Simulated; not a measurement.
# Lattice dynamics of NbC (Niobocarbide, Fm-3m), part 3 of 3

Task: relax NbC (Niobocarbide, Fm-3m), then find its harmonic phonons.

DFT PBEsol, scalar-relativistic, plane waves, PAW.

So far. Step 3 (Relaxing to small forces for the phonons): The forces vanish by symmetry and the pressure is 0.009 GPa, within the tolerances set. The cell now holds 11.01 Å³/atom. Step 4 (Modes at Γ): Before it was imposed, the acoustic sum rule was missed by 6.5e-5 eV/Å². Small misses are needed for a sound result but don't prove that mesh and cutoff are converged. The lowest optical mode is real, 545 cm⁻¹. The relaxed cell has a = 4.450 Å (conventional setting).

### 5. The dispersion (continued)

Interpolated from a 4×4×4 q mesh. Phonon branches along the path, in cm⁻¹:

```csv
point,branch 1,branch 2,branch 3,branch 4,branch 5,branch 6
Γ,0,0,0,545,545,545
halfway,156,156,204,547,547,630
X,208,208,242,563,563,597
halfway,206,222,240,566,573,586
U,189,228,233,563,577,596
jump to K,189,228,233,563,577,596
halfway,146,174,199,551,590,631
Γ,0,0,0,545,545,545
halfway,144,144,222,573,573,622
L,108,108,141,596,596,653
halfway,159,184,213,579,581,622
W,187,227,227,553,553,604
halfway,206,224,237,560,577,584
X,208,208,242,563,563,597
```

The phonon branches as a text plot (rows in cm⁻¹):

```
    639 |      **            ****            *********
    612 |   ***  ****      ****  *         **         ******
    585 |  *         ********  ******     * ************    *****
    558 |***********************************            *********
    530 |
    503 |
    476 |
    449 |
    422 |
    394 |
    367 |
    340 |
    313 |
    286 |
    258 |
    231 |        ***********                **         **********
    204 |    ************* *******         *  *      ****   *****
    177 |   *   *         ** **** **      *    *    ********
    150 |      *            ******  *       *** *******
    122 |  * **                   **     * *   ** ***
     95 |   *                       *     *      *
     68 | **                         *  **
     41 | *                          *  *
     14 |*                            **
         Γ           X  U|K            Γ         L        W     X
```

Tetrahedra on a 24×24×24 mesh, mean over bins of 10 cm-1. Interpolated from a 4×4×4 q mesh. Table of phonon density of states by wavenumber; read off at these points:

wavenumber (cm⁻¹), phonon density of states (1/cm⁻¹/cell) and a bar:
```
        5     0.0000 
       25     0.0000 
       45     0.0002 
       75     0.0006 
       95     0.0011 #
      115     0.0035 ##
      135     0.0105 ######
      165     0.0230 ##############
      185     0.0257 ###############
      205     0.0390 #######################
      225     0.0331 ####################
      255     0.0000 
      275     0.0000 
      295     0.0000 
      315     0.0000 
      345     0.0000 
      365     0.0000 
      385     0.0000 
      405     0.0000 
      435     0.0000 
      455     0.0000 
      475     0.0000 
      495     0.0000 
      525     0.0000 
      545     0.0104 ######
      555     0.0508 ##############################
      565     0.0416 #########################
      585     0.0364 #####################
      595     0.0426 #########################
      615     0.0175 ##########
      625     0.0217 #############
      635     0.0215 #############
      655     0.0005
```

The partial phonon density of states has structure finer than the step of the table below, so its rows give means over 20 cm⁻¹, whole bins alone (the curve runs from -10 to 682 cm⁻¹). Peaks (cm⁻¹: height): C 556.0: 0.0441, 590.9: 0.0408, 630.0: 0.0237; Nb 207.7: 0.0369.

Phonopy on the run's constants, 21x21x21 mesh, Gaussian sigma 4.9 cm-1. Interpolated from a 4×4×4 q mesh. Table of partial phonon density of states by wavenumber; means over each step; values in 1/cm⁻¹/cell:

```csv
wavenumber (cm⁻¹),C,Nb
0,0,1.3e-5
20,1.7e-6,1.2e-5
40,1.9e-5,1.3e-4
60,4.7e-5,3.8e-4
80,6.9e-5,6.0e-4
100,1.3e-4,0.00142
120,2.2e-4,0.00491
140,4.0e-4,0.0166
160,4.3e-4,0.0233
180,3.7e-4,0.0243
200,5.7e-4,0.0316
220,6.1e-4,0.0326
240,1.5e-4,0.0110
260,6.0e-7,1.1e-4
280,0,0
300,0,0
320,0,0
340,0,0
360,0,0
380,0,0
400,0,0
420,0,0
440,0,0
460,0,0
480,0,0
500,0,0
520,2.9e-6,0
540,0.00893,5.3e-4
560,0.0399,0.00162
580,0.0359,5.7e-4
600,0.0288,1.9e-4
620,0.0196,8.5e-5
640,0.0132,2.8e-5
660,8.1e-4,4.5e-7
```

Second derivatives of the energy by pair, one row for each kind of neighbour of each atom listed. Each entry sums the pair over the periodic images of the supercell that the q mesh stands for, and in a polar crystal it holds the long-range dipole part too. Force constants by pair, by row:

```csv
atom,neighbour,distance (Å),third of the trace (eV/Å²),along the pair's line (eV/Å²)
Nb1,itself,0,14.22,–
Nb1,C,2.225,-1.573,-3.216
Nb1,Nb,3.146,-0.2271,-1.099
Nb1,C,3.854,-0.1515,-0.4341
Nb1,Nb,4.45,1.008,2.079
Nb1,C,4.975,-0.0814,-0.1652
Nb1,Nb,5.45,-0.0743,-0.1198
Nb1,Nb,6.293,-0.3931,-0.8184
Nb1,C,6.675,0.0473,0.0783
C2,itself,0,14.98,–
C2,Nb,2.225,-1.573,-3.216
C2,C,3.146,-0.0702,-0.397
C2,Nb,3.854,-0.1515,-0.4341
C2,C,4.45,-0.2727,-0.9614
C2,Nb,4.975,-0.0814,-0.1652
C2,C,5.45,-0.0336,-0.0663
C2,C,6.293,0.0527,-0.0454
C2,Nb,6.675,-0.0292,-0.0913
```

Harmonic thermodynamic functions per atom, from the density of states. Interpolated from a 4×4×4 q mesh. Thermodynamic functions, by row:

```csv
T (K),F_vib (meV/atom),S (J/mol-atom/K),C_V (J/mol-atom/K)
0,71.86,0,0
50,71.81,0.548,1.988
100,70.79,3.658,7.302
200,63.18,10.96,14.1
300,48.31,17.57,18.36
400,27.1,23.21,20.72
500,0.51,27.99,22.05
600,-30.67,32.08,22.86
700,-65.81,35.65,23.38
800,-104.4,38.8,23.73
900,-146.1,41.6,23.97
1000,-190.6,44.14,24.15
```

Harmonic mean-square displacement, third of the trace. Interpolated from a 4×4×4 q mesh. Mean square displacements, by row:

```csv
T (K),Nb1 U_eq (Å²),C2 U_eq (Å²)
0,0.001,0.00253
100,0.00121,0.00259
300,0.00262,0.00322
600,0.00502,0.00499
```

Symmetry leaves 8 wavevectors to solve. The lowest mode among them, the acoustic zeros apart, lies at q = (0, 0, -0.5) and is real, 108 cm⁻¹.

### 6. Results

- space group after relaxation (within 0.01 Å): Fm-3m
- volume per atom: 11.0 Å³
- electronic character: no gap on this mesh
- highest optical mode at the zone centre (no LO-TO term): 545 cm⁻¹
- lowest optical zone-centre mode: 545 cm⁻¹
- lowest mode on the q mesh (acoustic modes at Γ apart): 108 cm⁻¹
- highest frequency on the path or at a solved wavevector: 653 cm⁻¹
- zero-point energy per atom: 71.9 meV
- heat capacity at 300 K: 18.4 J/(mol atoms K)
- vibrational entropy at 300 K: 17.6 J/(mol atoms K)
- Debye temperature (second moment): 810 K
- imaginary modes on the 4×4×4 q mesh: none

What this shows: The structure is a minimum as far as tested: no mode is imaginary at the 8 irreducible wavevectors of the 4×4×4 mesh, and the softest away from the acoustic zeros lies at 108 cm⁻¹. The optical modes at Γ form one degenerate level at 545 cm⁻¹. The highest mode in this list at Γ, 545.1 cm⁻¹, is mostly motion of C (89 % of the kinetic energy). On the path and the mesh, the widest gap between branches runs from 242 to 544 cm⁻¹. With no gap, or one that is small against the smearing, the frequencies hang on the k mesh and the smearing, most of all near Kohn anomalies. The phonon runs are without spin polarisation, although the cell has an odd electron count. These are harmonic frequencies at zero temperature: anharmonic shifts, linewidths and thermal expansion are left out.

Wall times in the study that this comes from, which may hold more runs than are used here (PBEsol, NbC, 2 atoms, cutoff 420 eV), all on 4 threads of Arm Neoverse V2, shared host:

| run | k-mesh | q-mesh | wall time |
| --- | --- | --- | --- |
| SCF | 8×8×8 | – | 0.38 s |
| cell relaxation | 14×14×14 | – | 3.2 s |
| cell relaxation | 16×16×16 | – | 2.3 s |
| DFPT phonons | 16×16×16 | – | 6.8 s |
| DFPT phonons | 16×16×16 | 4×4×4 | 3.6 min |
| DFPT phonons | 16×16×16 | 2×2×2 | 33 s |
| DFPT phonons | 18×18×18 | 3×3×3 | 2.3 min |
| DFPT phonons | 18×18×18 | 6×6×6 | 16 min |

[Logs are printed without paths, hosts, clocks, repeated set-up lines and the standing remarks that a program may print on its own settings, such as how far it seeks lower states.]

[Hosts, paths, dates, database ids (printed as entryN), source tags and the programs' standing remarks are cut or masked in the printed files.]
